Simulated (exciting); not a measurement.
# Electron–core-hole interaction in the O K spectrum of ZrO2 (Cubic zirconia), part 3 of 3

How far do the exchange and direct terms reshape the O K edge of ZrO2 (Cubic zirconia)?

exciting sodium; X-ray absorption, core-level Bethe-Salpeter equation, exchange and statically screened direct term, Tamm-Dancoff, all-electron LAPW+lo PBE.

So far. Step 5 (Independent particles): Maxima (height): 0.8 eV (0.43), 4.6 eV (0.72), 11.6 eV (0.36), 13.3 eV (0.45) and 23.1 eV (0.48). Against the singlet run the r.m.s. difference is 68 %. Moving the earlier curve by +1.6 eV leaves 31 %. The highest maximum lies at 4.6 eV (0.72), against 2.4 eV (1.00). Step 6 (Exchange alone): Maxima (height): 0.9 eV (0.41), 4.7 eV (0.71), 11.6 eV (0.36), 13.4 eV (0.44) and 23.2 eV (0.49). The spectrum differs from the independent-particle run by 3 % r.m.s.

The database entry behind the starting cell differs from later determinations by our own check (about 0.5 % short), so it need not match the best structure at ambient conditions.

## 7. Direct term alone (continued)

Level of this step: X-ray absorption, core-level Bethe-Salpeter equation, statically screened direct term alone, Tamm-Dancoff, all-electron LAPW+lo PBE (exciting).

Maxima (height): -0.5 eV (0.84), 2.3 eV (1.03), 9.9 eV (0.45), 12.3 eV (0.41) and 22.1 eV (0.32); 1 lower ones aren't listed. The spectrum differs from the singlet run by 4 % r.m.s.

## 8. Local-field cutoff

Changed against the first singlet run: cutoff of the screened term (bohr⁻¹) from 3 to 4.

The input, input.xml:

```
<input>
  <title>ZrO2</title>
  <structure speciespath="." autormt="false" epslat="1.0e-5">
    <crystal>
      <basevect>0.0000000000 4.7904557250 4.7904557250</basevect>
      <basevect>4.7904557250 0.0000000000 4.7904557250</basevect>
      <basevect>4.7904557250 4.7904557250 0.0000000000</basevect>
    </crystal>
    <species speciesfile="Zr.xml" rmt="2.240">
      <atom coord="0.0000000000 0.0000000000 0.0000000000"/>
    </species>
    <species speciesfile="O.xml" rmt="1.784">
      <atom coord="0.7500000000 0.7500000000 0.7500000000"/>
      <atom coord="0.2500000000 0.2500000000 0.2500000000"/>
    </species>
  </structure>
  <groundstate do="skip" xctype="GGA_PBE" ngridk="5 5 5" rgkmax="7" gmaxvr="14" nempty="8" swidth="0.001" maxscl="100" epsengy="1e-5"/>
  <xs xstype="BSE" ngridk="5 5 5" ngridq="5 5 5" vkloff="0.097 0.273 0.493" rgkmax="7" nempty="23" gqmax="4" lmaxapwwf="5" lmaxemat="2" broad="0.01654" tevout="true">
    <energywindow intv="18.206 19.823" points="439"/>
    <screening screentype="full" nempty="39"/>
    <BSE xas="true" xasspecies="2" xasatom="1" xasedge="K" bsetype="singlet" nstlxas="1 19"/>
    <qpointset>
      <qpoint>0 0 0</qpoint>
    </qpointset>
    <plan>
      <doonly task="xsgeneigvec"/>
      <doonly task="screen"/>
      <doonly task="scrcoulint"/>
    </plan>
  </xs>
</input>
```

The input, input.xml for the exchange start (cutoff and plan only):

```
  gqmax="3"
  <plan>
    <doonly task="exccoulint"/>
  </plan>
```

The input, input.xml for the last start (plan only):

```
  <plan>
    <doonly task="bse"/>
  </plan>
```

Started as:

```bash
$ OMP_NUM_THREADS=1 mpirun -n 4 exciting
$ OMP_NUM_THREADS=1 mpirun -n 4 exciting
$ OMP_NUM_THREADS=4 exciting
```

Numbers of over 12 decimals in the logs are rounded to 6 here.

Log:

```text
| EXCITING SODIUM started for task xsgeneigvec ( 301)                          =
One-shot GS runs for BSE calculations
One-shot GS runs for k+qmt/2 grids
Info(xsgeneigvec): Generating eigenvectors for Q-point      1
Info(xsgeneigvec): Generation of eigenvectors finished
| EXCITING SODIUM started for task screen ( 430)                               =
Info(screenlauncher): Calculating screening for unshifted q-grid.
Info(screenlauncher): Number of q points:      10
Info(screenlauncher): lowest (partially)  unoccupied state:     13
[...]
Info(setup_bse_block): Setting up RR part of hamiltonian
Info(setup_bse_block): Singlet spin state
Info(bse): Diagonalizing RR Hamiltonian (TDA)
Info(bse): Invoking Lapack routine ZHEEVR
      4750 eigen solutions found in the interval:
         i1=       1 i2=    4750
Info(bse): Writing excition energies and oscillator strengths to text file.
Info(makespectrum_dist): Making spectrum using formula for coupling with time reversed AR basis.
Info(makespectrum_dist): Using formalism for vanishing momentum transfer.
Info(writederived): Writing quantities derived from the macroscopic dielectric function.
Info(bselauncher): Spectrum finished for iqmt=  1
Info(bselauncher): All done for BSE type singlet
```

Wall time 16 min (4 MPI ranks of Arm Neoverse V1, shared host).

The spectrum differs from the singlet run by 6 % r.m.s. The highest maximum lies at 2.3 eV (1.07), against 2.4 eV (1.00). The kernels miss the short-range part of the Coulomb interaction, its components above their cutoff.

```tsv
E (eV)	first run	this run
-4.0	0.02	0.03
-3.0	0.04	0.04
-2.0	0.09	0.09
-1.0	0.38	0.43
0.0	0.48	0.49
1.0	0.26	0.28
2.0	0.72	0.81
3.0	0.83	0.83
4.0	0.44	0.43
5.0	0.27	0.27
6.0	0.27	0.26
7.0	0.18	0.18
8.0	0.13	0.13
9.0	0.16	0.17
10.0	0.45	0.46
11.0	0.35	0.34
12.0	0.38	0.38
13.0	0.34	0.32
14.0	0.25	0.24
15.0	0.25	0.24
16.0	0.22	0.21
17.0	0.17	0.17
18.0	0.13	0.12
19.0	0.16	0.15
20.0	0.21	0.21
21.0	0.28	0.27
22.0	0.33	0.31
23.0	0.23	0.20
24.0	0.15	0.13
```

## 9. The levels of theory side by side

```tsv
level	curve passes 0.15 (eV)	highest maximum (eV)	its height
IP	0.1	4.6	0.72
RPA	0.1	4.7	0.71
direct only	-1.6	2.3	1.03
singlet	-1.5	2.4	1.00
```

```tsv
E (eV)	IP	RPA	direct only	singlet
-4.0	0.01	0.01	0.02	0.02
-3.0	0.01	0.01	0.04	0.04
-2.0	0.02	0.02	0.09	0.09
-1.0	0.04	0.04	0.42	0.38
0.0	0.13	0.12	0.48	0.48
1.0	0.41	0.40	0.27	0.26
2.0	0.14	0.14	0.78	0.72
3.0	0.26	0.25	0.81	0.83
4.0	0.60	0.57	0.42	0.44
5.0	0.68	0.68	0.27	0.27
6.0	0.40	0.41	0.26	0.27
7.0	0.30	0.30	0.18	0.18
8.0	0.20	0.20	0.13	0.13
9.0	0.12	0.12	0.17	0.16
10.0	0.15	0.14	0.45	0.45
11.0	0.33	0.32	0.35	0.35
12.0	0.32	0.32	0.38	0.38
13.0	0.43	0.43	0.33	0.34
14.0	0.40	0.40	0.24	0.25
15.0	0.33	0.33	0.24	0.25
16.0	0.31	0.32	0.21	0.22
17.0	0.29	0.30	0.17	0.17
18.0	0.24	0.24	0.13	0.13
19.0	0.17	0.17	0.15	0.16
20.0	0.19	0.19	0.21	0.21
21.0	0.23	0.23	0.27	0.28
22.0	0.31	0.31	0.32	0.33
23.0	0.48	0.48	0.22	0.23
24.0	0.36	0.38	0.15	0.15
```

## 10. Results

```yaml
absorber_and_edge: O K, atom 2
surroundings: 4 Zr at 2.20 Å (tetrahedral, site symmetry -43m)
first_bright_state: -0.51 eV from the Kohn–Sham onset, on this mesh
highest_maximum: 2.4 eV
cost_of_the_bse_run: 12 min on 4 MPI ranks of Arm Neoverse V1, shared host; the last task ran on as many threads
```

In words: Is a core exciton bound? Yes on this mesh: the first bright state (over 5 % of the brightest) lies at -0.51 eV from the Kohn–Sham onset and at -0.60 eV from the lowest bare transition of its own mesh. Changing the cutoff of the screened term (bohr⁻¹) from 3 to 4 alters the spectrum by 6 % r.m.s. Exchange alone changes the independent-particle spectrum by 3 % r.m.s. Leaving exchange out of the full kernel changes the spectrum by 4 % r.m.s. With 125 k points the binding energies are rough. The kernel cutoff is low for a compact core orbital, so the effect of exchange is a lower bound. The zero comes from the unshifted 5×5×5 ground-state mesh; it is exact only where the band minimum lies on that mesh. The Kohn–Sham onset, 507 eV, is no photon energy: the scale needs a rigid shift. Bands and screening come from semilocal DFT, whose small gap overscreens. Vibrations and energy-dependent lifetimes are left out. The structure is a published determination, not relaxed.

[Banner, clock and machine lines of the logs are left out without a mark of their own.]

[Logs are printed without paths, hosts, clocks, repeated set-up lines and the standing remarks that a program may print on its own settings, such as how far it seeks lower states.]

[Hosts, paths, dates, database ids (printed as entryN), source tags and the programs' standing remarks are cut or masked in the printed files.]
